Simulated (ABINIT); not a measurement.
Two runs on PtSe2 (P-3m1).

The structure is trigonal, space group P-3m1 (No. 164). Conventional cell: a = 3.717 Å, b = 3.717 Å, c = 5.820 Å, α = 90.00°, β = 90.00°, γ = 120.00°. Nearest to Pt lie 6 Se at 2.52 Å. Nearest to Se lie 3 Pt at 2.52 Å. Farther neighbours and most contacts between anions are not listed.

```
Pt Se
1.0
     3.71731    0.00000    0.00000
    -1.85865    3.21928    0.00000
     0.00000    0.00000    5.82007
Pt Se
1 2
Direct
  0.00000 0.00000 0.00000
  0.66667 0.33333 0.77461
  0.33333 0.66667 0.22539
```

The cell and positions are those that the Materials Project relaxed with its own functionals (PBE, PBE+U or r2SCAN), kept fixed. Spin-orbit coupling is left out unless a run names it.

The first (ABINIT, G0W0 on LDA, norm-conserving files, 3×3×2 mesh, 128 bands, screening to 106.1 eV, Godby-Needs plasmon pole) moved the gap on the mesh from 0.68 eV to 1.27 eV.

Question: What gap does the second give (ABINIT, evGW0 on LDA, norm-conserving files, 3×3×2 mesh, 128 bands, screening to 106.1 eV, Godby-Needs plasmon pole, carried to self-consistency)?

1.33 eV, that is +0.06 eV from the first. Updating the levels in G widens the gap a little.

A denser mesh or path gives a starting gap of 0.52 eV: the GW mesh misses a band edge, so its gaps are not the fundamental one.

The 3×3×2 mesh is coarse for this cell, which bears on the long-range parts of exchange and screening.

Measured cost of this study's runs, whether or not they are used above (ABINIT, LDA, PtSe2, 3 atoms, cutoff 48 Ha), on shared hosts:

| run | k-mesh | bands | screening cutoff | frequencies | hardware | runs | wall time |
| --- | --- | --- | --- | --- | --- | --- | --- |
| SCF | 6×6×4 | – | – | – | 8 MPI ranks of Arm Neoverse V2 | 1 | 43 s |
| states at fixed density | 3×3×2 | 140 | – | – | 6 MPI ranks of Arm Neoverse V2 | 1 | 35 s |
| screening | 3×3×2 | 128 | 3.9 Ha | plasmon pole | 8 MPI ranks of Arm Neoverse V2 | 1 | 20 s |
| G0W0 self-energy | 3×3×2 | 128 | 3.9 Ha | plasmon pole | 8 MPI ranks of Arm Neoverse V2 | 1 | 6.8 s |
| evGW0 self-energy, one cycle | 3×3×2 | 128 | 3.9 Ha | plasmon pole | 8 MPI ranks of Arm Neoverse V2 | 4 | 27 s each |

Each time is that of one step. Some steps read the files of earlier runs, which need not all be listed here.

[Paths, hosts, dates, memory and timing lines, banners, echoed tables and standing remarks are left out of the program output.]

[Logs are printed without paths, hosts, clocks, repeated set-up lines and the standing remarks that a program may print on its own settings, such as how far it seeks lower states.]

[Runs of the session that timed out or met a known fault of the program may be left out.]

[Hosts, paths, dates, database ids (printed as entryN), source tags and the programs' standing remarks are cut or masked in the printed files.]

[G0W0 gaps are taken among the corrected bands and points alone; a level outside them can change the order at an edge.]

[Where the unnamed code stands beside ABINIT at settings called matched, ABINIT's density can come from a denser mesh and the files from another edition; pairs whose starting gaps differed by over 0.03 eV were left out, so agreement reads better than it is.]
